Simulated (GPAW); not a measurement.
# Near-edge structure at the Ge K edge of Ge (P6_3/mmc), part 2 of 2

Aim: the near-edge shape at the Ge K edge of Ge (P6_3/mmc), and what the core hole does to it.

GPAW 26.7.0; X-ray absorption from dipole matrix elements to empty bands, plane-wave PAW LDA.

So far. Step 2 (Ground state of the crystal): The mesh shows a gap of only 0.17 eV, so the system is treated as a metal and the core electron is put at the Fermi level (neutral cell). Step 3 (Spectrum without a core hole, Ge atom 1): Main maxima below 30 eV (height): 4.2 eV (1.35), 9.2 eV (1.29), 17.8 eV (0.83), 21.8 eV (0.85) and 26.8 eV (0.95). A K edge sees empty p states on the absorber.

This is not the structure that Ge takes at ambient pressure and room temperature (diamond type); it is a model or a phase of other conditions.

## Step 5: Spectrum with XCH, Ge atom 1

The holes are 6.9 Å apart. In GPAW the data set carries the hole's charge, so charge=0 means a charged cell and charge=-1 a neutral one. The excited electron is kept in the cell, where it fills the lowest empty states and screens the hole. After the field has converged, empty bands are computed with the density fixed and the dipole matrix elements are summed.

The input, xas.py:

```python
import numpy as np
from ase import Atoms
from ase.parallel import parprint, paropen
from gpaw import GPAW, PW, FermiDirac, Mixer, MixerDif, setup_paths
from gpaw.test import gen
setup_paths.insert(0, '.')
gen('Ge', name='fch1s', xcname='LDA', corehole=(1, 0, 1), write_xml=True)
from gpaw.mpi import world
world.barrier()

atoms = Atoms('Ge12',
    cell=[[5.99637876, 3.46201089, 0],
     [5.99637876, -3.46201089, 0],
     [-3.99758584, 0, -6.59937795]],
    scaled_positions=[[0.02096708, 0.35430042, 0.06290125],
     [0.35430042, 0.68763375, 0.06290125],
     [0.68763375, 0.02096708, 0.06290125],
     [0.18763375, 0.85430042, 0.56290125],
     [0.52096708, 0.18763375, 0.56290125],
     [0.85430042, 0.52096708, 0.56290125],
     [0.14569958, 0.47903292, 0.43709875],
     [0.47903292, 0.81236625, 0.43709875],
     [0.81236625, 0.14569958, 0.43709875],
     [0.31236625, 0.97903292, 0.93709875],
     [0.64569958, 0.31236625, 0.93709875],
     [0.97903292, 0.64569958, 0.93709875]],
    pbc=True)
atoms.calc = calc = GPAW(legacy_gpaw=True, mode=PW(430), xc='LDA', setups={0: 'fch1s'},
    kpts={'size': (4, 4, 4), 'gamma': True}, occupations=FermiDirac(0.1),
    charge=-1, mixer=Mixer(0.1, 5, 50), maxiter=150,
    convergence={'density': 0.0001}, txt='scf.txt')
energy = atoms.get_potential_energy() + calc.get_reference_energy()
ef = calc.get_fermi_level()
out = dict(energy=energy, fermi=ef, forces=atoms.get_forces().tolist())
parprint(f'all-electron energy {energy:.4f} eV, Fermi level {ef:.4f} eV')
ev = np.array([[calc.get_eigenvalues(k, s) for k in range(len(calc.get_ibz_k_points()))] for s in range(calc.get_number_of_spins())])
out['homo'], out['lumo'], out['counts'] = ev[ev < ef].max(), ev[ev > ef].min(), sorted(set((ev < ef).sum((0, 2)).tolist()))
out['filled'] = (ev[:, 0] < ef).sum(1).tolist()

from ase.units import Ha
from gpaw.xas import dipole_matrix_elements
nb = int(calc.get_number_of_electrons() / 2) + 165
top, nb = nb, nb + 8 + nb // 12
nscf = calc.fixed_density(kpts={'size': (4, 4, 4), 'gamma': True}, nbands=nb,
    convergence={'bands': top, 'eigenstates': 1e-5}, maxiter=60, txt='nscf.txt')
cell = atoms.cell.array
ops = [cell.T @ U.T @ np.linalg.inv(cell.T) for U in nscf.wfs.kd.symmetry.op_scc]
E = np.arange(-6, 34, 0.1)
fwhm = np.interp(E, [4, 25], [1.96, 3.5])
Y, X, zero, highest = 0, 0, 1e9, 1e9
for spin in range(nscf.get_number_of_spins()):
    wfs = nscf.wfs
    A = dipole_matrix_elements(wfs.setups[0])
    eps = np.zeros((wfs.kd.nibzkpts, nb))
    d = np.zeros((3, A.shape[1], wfs.kd.nibzkpts, nb), complex)
    for kpt in wfs.kpt_u:
        if kpt.s == spin and 0 in kpt.P_ani:
            eps[kpt.k] = kpt.eps_n * Ha
            d[:, :, kpt.k] = (kpt.weight * wfs.nspins / 2) ** 0.5 * np.inner(A, kpt.P_ani[0])
    world.sum(eps)
    world.sum(d)
    T = np.einsum('amkn,bmkn->abkn', d, d.conj()).real
    T = sum(np.einsum('ai,ijkn,bj->abkn', R, T, R) for R in ops) / len(ops)
    empty = eps > ef
    zero, highest = min(zero, eps[empty].min()), min(highest, eps[:, top - 1].min())
    lines = [(eps, T, empty)] if spin == 0 else lines + [(eps, T, empty)]
for eps, T, empty in lines:
    f = np.einsum('aakn->akn', T).reshape(3, -1)
    x = eps.ravel() - zero
    w = np.interp(x, E, fwhm) / 2.35482
    g = np.exp(-0.5 * ((E[:, None] - x) / w) ** 2) / (w * (2 * np.pi) ** 0.5)
    Y = Y + (f * empty.ravel()) @ g.T
    X = X + (f * ~empty.ravel()) @ g.T
out.update(E=E.round(2).tolist(), xas=Y.tolist(), xes=X.tolist(), zero=zero, valid=highest - zero, nk=len(eps), nb=nb)
for i in range(0, len(E), 10):
    parprint(f'{E[i]:7.2f}', *(f'{v:10.3e}' for v in Y[:, i]))
import json
with paropen('out.json', 'w') as f:
    json.dump(out, f)
```

On the command line:

```bash
OMP_NUM_THREADS=1 mpirun -n 4 gpaw python xas.py
```

Numbers of over 12 decimals in the logs are rounded to 6 here.

Output:

```text
Input parameters:
  charge: -1
  convergence: {density: 0.0001}
  kpts: {gamma: True,
         size: (4, 4, 4)}
  maxiter: 150
  mixer: {backend: pulay,
          beta: 0.1,
          method: separate,
          nmaxold: 5,
          weight: 50}
  mode: {ecut: 430.0,
         name: pw}
  occupations: {fixmagmom: False,
                name: fermi-dirac,
                width: 0.1}
  setups: {0: fch1s}

Initialize ...

[... PAW data sets ...]

Reference energy: -673087.425430  # eV

Spin-paired calculation

[... convergence settings ...]
Symmetries present (total): 1
  [... symmetry matrices ...]

64 k-points: 4 x 4 x 4 Monkhorst-Pack grid + [1/8,1/8,1/8]
36 k-points in the irreducible part of the Brillouin zone
       k-points in crystal coordinates                weights
   0:     0.00000000    0.00000000    0.00000000          1/64
   1:     0.00000000    0.00000000    0.25000000          2/64
   2:     0.00000000    0.00000000    0.50000000          1/64
   3:     0.00000000    0.25000000   -0.25000000          2/64
   4:     0.00000000    0.25000000    0.00000000          2/64
   5:     0.00000000    0.25000000    0.25000000          2/64
   6:     0.00000000    0.25000000    0.50000000          2/64
   7:     0.00000000    0.50000000    0.00000000          1/64
   8:     0.00000000    0.50000000    0.25000000          2/64
   9:     0.00000000    0.50000000    0.50000000          1/64
          ...
  35:     0.50000000    0.50000000    0.50000000          1/64

Wave functions: Plane wave expansion
  Cutoff energy: 430.000 eV
  Number of coefficients (min, max): 5518, 5564
  Pulay-stress correction: 0.000000 eV/Ang^3 (de/decut=0.000000)
  Using FFTW library
  Wavefunction extrapolation:
    Improved wavefunction reuse through dual PAW basis

Occupation numbers: Fermi-Dirac:
  width: 0.1000  # eV

Eigensolver
   Davidson(niter=2)

Densities:
  Coarse grid: 35*35*40 grid
  Fine grid: 70*70*80 grid
  Total Charge: 0.000000

Density mixing:
  Method: separate
  Backend: pulay
  Linear mixing parameter: 0.1
  old densities: 5
  Width of damping distribution: 1.1
  Damping of long wavelength oscillations: 50

[... Hamiltonian set-up ...]
Number of atoms: 12
Number of atomic orbitals: 48
Number of bands in calculation: 34
Number of valence electrons: 49
Bands to converge: occupied

... initialized

Initializing position-dependent things.

Density initialized from atomic densities
Creating initial wave functions:
  34 bands from LCAO basis set

               Ge

        Ge        Ge
               Ge
         Ge        Ge
        Ge        Ge
            Ge
         Ge        Ge

            Ge

Atomic positions and initial magnetic moments

Positions:
   0 Ge     1.998793   -1.154004   -0.415109    ( 0.0000,  0.0000,  0.0000)
   1 Ge     5.996379   -1.154004   -0.415109    ( 0.0000,  0.0000,  0.0000)
   2 Ge     3.997586    2.308007   -0.415109    ( 0.0000,  0.0000,  0.0000)
   3 Ge     3.997586   -2.308007   -3.714798    ( 0.0000,  0.0000,  0.0000)
   4 Ge     1.998793    1.154004   -3.714798    ( 0.0000,  0.0000,  0.0000)
   5 Ge     5.996379    1.154004   -3.714798    ( 0.0000,  0.0000,  0.0000)
   6 Ge     1.998793   -1.154004   -2.884580    ( 0.0000,  0.0000,  0.0000)
   7 Ge     5.996379   -1.154004   -2.884580    ( 0.0000,  0.0000,  0.0000)
   8 Ge     3.997586    2.308007   -2.884580    ( 0.0000,  0.0000,  0.0000)
   9 Ge     3.997586   -2.308007   -6.184269    ( 0.0000,  0.0000,  0.0000)
  10 Ge     1.998793    1.154004   -6.184269    ( 0.0000,  0.0000,  0.0000)
  11 Ge     5.996379    1.154004   -6.184269    ( 0.0000,  0.0000,  0.0000)

Unit cell:
           periodic     x           y           z      points  spacing
  1. axis:    yes    5.996379    3.462011    0.000000    35     0.1640
  2. axis:    yes    5.996379   -3.462011    0.000000    35     0.1640
  3. axis:    yes   -3.997586    0.000000   -6.599378    40     0.1650

  Lengths:   6.924022   6.924022   7.715730
  Angles:  116.660001 116.660001  60.000000

Effective grid spacing dv^(1/3) = 0.1775

iter:   1   -74.132905
iter:   2   -72.633873   -1.96  -0.83
iter:   3   -71.399888   -1.56  -0.90
iter:   4   -71.245250   -2.85  -1.10
iter:   5   -71.203792   -3.01  -1.40
iter:   6   -71.202180   -3.16  -2.12
iter:   7   -71.196174c  -3.65  -2.20
iter:   8   -71.195619c  -4.25  -2.46
iter:   9   -71.194538c  -4.48  -2.57
iter:  10   -71.194568c  -5.90  -3.22
iter:  11   -71.194583c  -5.98  -3.34
iter:  12   -71.194585c  -6.87  -3.48
iter:  13   -71.194571c  -6.82  -3.56
iter:  14   -71.194572c  -7.52c -3.76
iter:  15   -71.194575c  -8.00c -3.89
iter:  16   -71.194572c  -8.50c -4.11c

Converged after 16 iterations.

Dipole moment: (-0.059742, -0.230824, 0.775947) |e|*Ang

Energy contributions relative to reference atoms: (reference = -673087.425430)

Kinetic:       +166.765388
Potential:     -153.969197
External:        +0.000000
XC:             -83.947775
Entropy (-ST):   -0.102758
Local:           +0.008390
SIC:             +0.000000
--------------------------
Free energy:    -71.245951
Extrapolated:   -71.194572

Showing only first 2 kpts
 Kpt  Band  Eigenvalues  Occupancy
  0    22      5.30776    1.99827
  0    23      5.49494    1.98883
  0    24      5.60173    1.96786
  0    25      5.60173    1.96786

  1    22      5.27484    1.99876
  1    23      5.27980    1.99869
  1    24      5.40950    1.99523
[...]
Fermi level: 6.01317

No gap
No difference between direct/indirect transitions

Forces in eV/Ang:
  0 Ge    0.00000   -0.00000   -0.05247
  1 Ge   -0.00000   -0.00000   -0.22881
  2 Ge    0.00000   -0.00000   -0.24217
  3 Ge    0.06795   -0.09354    0.15823
  4 Ge    0.04703    0.10562    0.15823
  5 Ge   -0.11498   -0.01208    0.15823
  6 Ge   -0.00000   -0.00000   -0.42765
  7 Ge    0.00000   -0.00000   -0.10943
  8 Ge    0.00000   -0.00000   -0.02945
  9 Ge   -0.01975    0.28772    0.20471
 10 Ge   -0.23930   -0.16097    0.20471
 11 Ge    0.25905   -0.12676    0.20471
Scalar-relativistic atomic LDA calculation for Ge (Germanium, Z=32)
Core hole in 1s state (1s occupation: 1.0)
600 radial gridpoints.
|------------------------------------------------|
|------------------------------------------------|
[... the atom generator's iteration count ...]

Energy contributions:
-------------------------
Kinetic:    +1710.844898
XC:           -67.597811
Potential:  -3329.726068
-------------------------
Total:      -1686.478981

state      eigenvalue         ekin         rmax
-----------------------------------------------
1s^1.0 :  -416.103699   523.355709        0.031
2s^2.0 :   -53.782400   103.896801        0.173
2p^6.0 :   -48.117020   102.755257        0.137
3s^2.0 :    -7.160435    24.110857        0.528
3p^6.0 :    -5.251718    22.074494        0.522
3d^10.0:    -1.883494    17.161147        0.474
4s^2.0 :    -0.854104     3.249899        1.605
4p^2.0 :    -0.499182     2.192049        1.892
-----------------------------------------------
(units: Bohr and Hartree)

Generating PAW setup
Kinetic energy of the core from tauc = 1717.033517
Cutoffs:
rc(s)=1.900
rc(p)=1.900
rc(d)=1.900
rc(vbar)=1.710
rc(comp)=1.900
rc(nct)=1.900

Kinetic energy of the core states: 1699.961004
Charge: 1.0
Core electrons: 27.0
Valence electrons: 4.0
Pseudo-core charge: 1.602677
Shape function alpha=2.770
Pseudo-electron charge 5.996832
state    eigenvalue         norm
--------------------------------
4s(2) :    -0.854104     1.171742
*s    :     0.145896
4p(2) :    -0.499182     1.025335
*p    :     0.500818
*d    :     0.000000
--------------------------------

Diagonalizing with gridspacing h=0.050

state   all-electron     PAW
-------------------------------
4s:      -0.854104    -0.854489
4p:      -0.499182    -0.499521
*d:                   -0.122195
*f:                   -0.020524
-------------------------------
all-electron energy -673158.6200 eV, Fermi level 6.0132 eV
[...]
31.00  8.377e-08  8.378e-08  9.483e-08
  32.00  8.424e-08  8.428e-08  1.001e-07
  33.00  8.396e-08  8.416e-08  1.028e-07
```

Elapsed: 6.1 min, on 4 MPI ranks of Arm Neoverse V2, shared host; peak memory 0.59 GiB; 24 min of CPU time.

The Ge K spectrum, Ge atom 1, excited-electron core hole (neutral cell) (energy from the lowest empty level; intensity scaled to a mean of 1 over the first 20 eV; polarised curves are means over the symmetry-equivalent atoms):

```csv
E (eV),isotropic,ε ⊥ c,ε ∥ c
-2.0,0.01,0.01,0.01
-1.5,0.05,0.04,0.05
-1.0,0.14,0.13,0.16
-0.5,0.35,0.33,0.39
0.0,0.65,0.62,0.70
0.5,0.95,0.92,1.01
1.0,1.19,1.16,1.26
1.5,1.36,1.33,1.44
2.0,1.51,1.46,1.59
2.5,1.59,1.57,1.64
3.0,1.59,1.59,1.57
3.5,1.49,1.52,1.43
4.0,1.35,1.39,1.29
4.5,1.23,1.25,1.20
5.0,1.16,1.16,1.14
5.5,1.13,1.14,1.10
6.0,1.14,1.15,1.10
6.5,1.16,1.18,1.13
7.0,1.18,1.18,1.17
7.5,1.17,1.17,1.18
8.0,1.14,1.14,1.16
8.5,1.11,1.10,1.13
9.0,1.07,1.04,1.12
9.5,1.03,0.98,1.13
10.0,1.00,0.93,1.13
10.5,0.98,0.92,1.10
11.0,0.96,0.93,1.02
11.5,0.93,0.94,0.91
12.0,0.87,0.92,0.78
12.5,0.79,0.86,0.66
13.0,0.71,0.77,0.59
13.5,0.66,0.70,0.57
14.0,0.63,0.66,0.58
14.5,0.64,0.65,0.61
15.0,0.66,0.67,0.65
15.5,0.69,0.69,0.69
16.0,0.72,0.71,0.73
16.5,0.74,0.73,0.76
17.0,0.76,0.75,0.77
17.5,0.76,0.76,0.77
18.0,0.77,0.77,0.77
18.5,0.77,0.77,0.77
19.0,0.78,0.78,0.78
19.5,0.78,0.78,0.79
20.0,0.79,0.78,0.79
20.5,0.79,0.78,0.80
21.0,0.78,0.77,0.80
21.5,0.78,0.77,0.80
22.0,0.78,0.77,0.80
22.5,0.78,0.78,0.80
23.0,0.79,0.79,0.80
23.5,0.81,0.81,0.82
24.0,0.83,0.83,0.83
24.5,0.85,0.85,0.84
25.0,0.86,0.87,0.84
25.5,0.87,0.89,0.82
26.0,0.86,0.89,0.80
26.5,0.85,0.88,0.78
27.0,0.83,0.86,0.76
27.5,0.80,0.83,0.75
28.0,0.77,0.79,0.74
28.5,0.74,0.74,0.73
29.0,0.70,0.70,0.71
29.5,0.67,0.66,0.70
30.0,0.65,0.63,0.68
```

Main maxima below 29 eV (height): 2.8 eV (1.60), 7.0 eV (1.18) and 25.6 eV (0.87). 

## Step 6: Spectrum with FCH, Ge atom 1

The holes are 6.9 Å apart. In GPAW the data set carries the hole's charge, so charge=0 means a charged cell and charge=-1 a neutral one. The excited electron is left out and a uniform background balances the charge. After the field has converged, empty bands are computed with the density fixed and the dipole matrix elements are summed.

Changed against the first core-hole run: core hole to FCH.

Changes to xas.py since step 5:

```diff
@@ -29,3 +29,3 @@
     kpts={'size': (4, 4, 4), 'gamma': True}, occupations=FermiDirac(0.1),
-    charge=-1, mixer=Mixer(0.1, 5, 50), maxiter=150,
+    charge=0, mixer=Mixer(0.1, 5, 50), maxiter=150,
     convergence={'density': 0.0001}, txt='scf.txt')
```

Output:

```text
Input parameters:
  convergence: {density: 0.0001}
  kpts: {gamma: True,
         size: (4, 4, 4)}
  maxiter: 150
  mixer: {backend: pulay,
          beta: 0.1,
          method: separate,
          nmaxold: 5,
          weight: 50}
  mode: {ecut: 430.0,
         name: pw}
  occupations: {fixmagmom: False,
                name: fermi-dirac,
                width: 0.1}
  setups: {0: fch1s}

Initialize ...

[...]
*p    :     0.500818
*d    :     0.000000
--------------------------------

Diagonalizing with gridspacing h=0.050

state   all-electron     PAW
-------------------------------
4s:      -0.854104    -0.854489
4p:      -0.499182    -0.499521
*d:                   -0.122195
*f:                   -0.020524
-------------------------------
all-electron energy -673164.4849 eV, Fermi level 5.4708 eV
[...]
32.00  8.307e-08  8.305e-08  9.552e-08
  33.00  8.398e-08  8.386e-08  1.012e-07
[key lines of the parts left out:]
Converged after 16 iterations.
Dipole moment: (-0.086779, -0.222969, 0.772040) |e|*Ang
Free energy:    -77.073277
Fermi level: 5.47080
```

Elapsed: 6.1 min, on 4 MPI ranks; peak memory 0.59 GiB.

```csv
E (eV),first run,this run
-2.0,0.01,0.00
-1.0,0.14,0.05
0.0,0.65,0.36
1.0,1.19,0.96
2.0,1.51,1.36
3.0,1.59,1.60
4.0,1.35,1.54
5.0,1.16,1.26
6.0,1.14,1.12
7.0,1.18,1.14
8.0,1.14,1.17
9.0,1.07,1.12
10.0,1.00,1.04
11.0,0.96,0.98
12.0,0.87,0.94
13.0,0.71,0.82
14.0,0.63,0.67
15.0,0.66,0.63
16.0,0.72,0.68
17.0,0.76,0.73
18.0,0.77,0.76
19.0,0.78,0.77
20.0,0.79,0.78
21.0,0.78,0.79
22.0,0.78,0.78
23.0,0.79,0.78
24.0,0.83,0.80
25.0,0.86,0.84
26.0,0.86,0.87
27.0,0.83,0.86
28.0,0.77,0.81
29.0,0.70,0.74
30.0,0.65,0.68
```

The scaled spectrum changes by 9 % r.m.s. The highest intensity below 24 eV goes from 2.8 eV (1.60) to 3.4 eV (1.63).

The photon energy of the zero moves by -0.31 eV.

## Step 7: What the core hole does

Both curves are counted from their own zero, so only the shift of weight within the empty states shows.

```csv
E (eV),no hole,XCH
-2.0,0.00,0.01
-1.0,0.03,0.14
0.0,0.18,0.65
1.0,0.53,1.19
2.0,0.89,1.51
3.0,1.21,1.59
4.0,1.35,1.35
5.0,1.31,1.16
6.0,1.22,1.14
7.0,1.19,1.18
8.0,1.20,1.14
9.0,1.28,1.07
10.0,1.23,1.00
11.0,1.12,0.96
12.0,1.11,0.87
13.0,1.05,0.71
14.0,0.84,0.63
15.0,0.70,0.66
16.0,0.72,0.72
17.0,0.81,0.76
18.0,0.83,0.77
19.0,0.80,0.78
20.0,0.80,0.79
21.0,0.83,0.78
22.0,0.85,0.78
23.0,0.83,0.79
24.0,0.82,0.83
25.0,0.85,0.86
26.0,0.92,0.86
27.0,0.95,0.83
28.0,0.90,0.77
29.0,0.82,0.70
30.0,0.74,0.65
```

With each curve scaled to its own mean, the area from −2 to 6 eV with the hole is 8.2 against 6.1, and the centre of weight from −1 to 20 eV moves by -1.0 eV: the hole pulls the absorber's empty states down.

## Step 8: Results

| Property | Result |
| --- | --- |
| absorber and edge | Ge K, atom 1 of the ground-state input (counted from 1) |
| surroundings | 3 Ge at 2.45 Å and 1 Ge at 2.47 Å (tetrahedral, site symmetry 3m) |
| highest intensity below 24 eV | 2.8 eV above the zero, height 1.60 |

What this shows: The Ge K edge of atom 1, with 3 Ge at 2.45 Å and 1 Ge at 2.47 Å (tetrahedral, site symmetry 3m), has its highest intensity of the first 24 eV at 2.8 eV above the zero, 1.6 times the mean level of the first 20 eV (Gaussian full width 1.96 eV up to 4 eV, rising linearly to 3.5 eV at 25 eV). With each curve scaled to its own mean, the area from −2 to 6 eV with the hole is 8.2 against 6.1, and the centre of weight from −1 to 20 eV moves by -1.0 eV: the hole pulls the absorber's empty states down. Changing the core hole to FCH alters the shape by 9 % r.m.s., a modest effect on the whole. The script folds with a Gaussian, whereas the core hole's own line is a Lorentzian, so the onset is too steep and the first peak too high. The unit cell's mesh shows no gap over 0.35 eV. That is right for a metallic compound; for a small-gap or correlated insulator it would be the fault of the functional or of the assumed magnetic order, and the hole would be screened too well. The structure is a computed Materials Project entry and may be a hypothetical form.

[Banner, clock and machine lines of the logs are left out without a mark of their own.]

[Logs are printed without paths, hosts, clocks, repeated set-up lines and the standing remarks that a program may print on its own settings, such as how far it seeks lower states.]

[Hosts, paths, dates, database ids (printed as entryN), source tags and the programs' standing remarks are cut or masked in the printed files.]

[Lists of maxima count a maximum above −3 eV only where it reaches 4 % of the highest in the window and stands out from its surroundings by 2 % of it (1.5 % where it reaches 55 %); shoulders and weaker maxima are passed over, and of the rest the first, up to two pre-edge ones and the few strongest are named.]
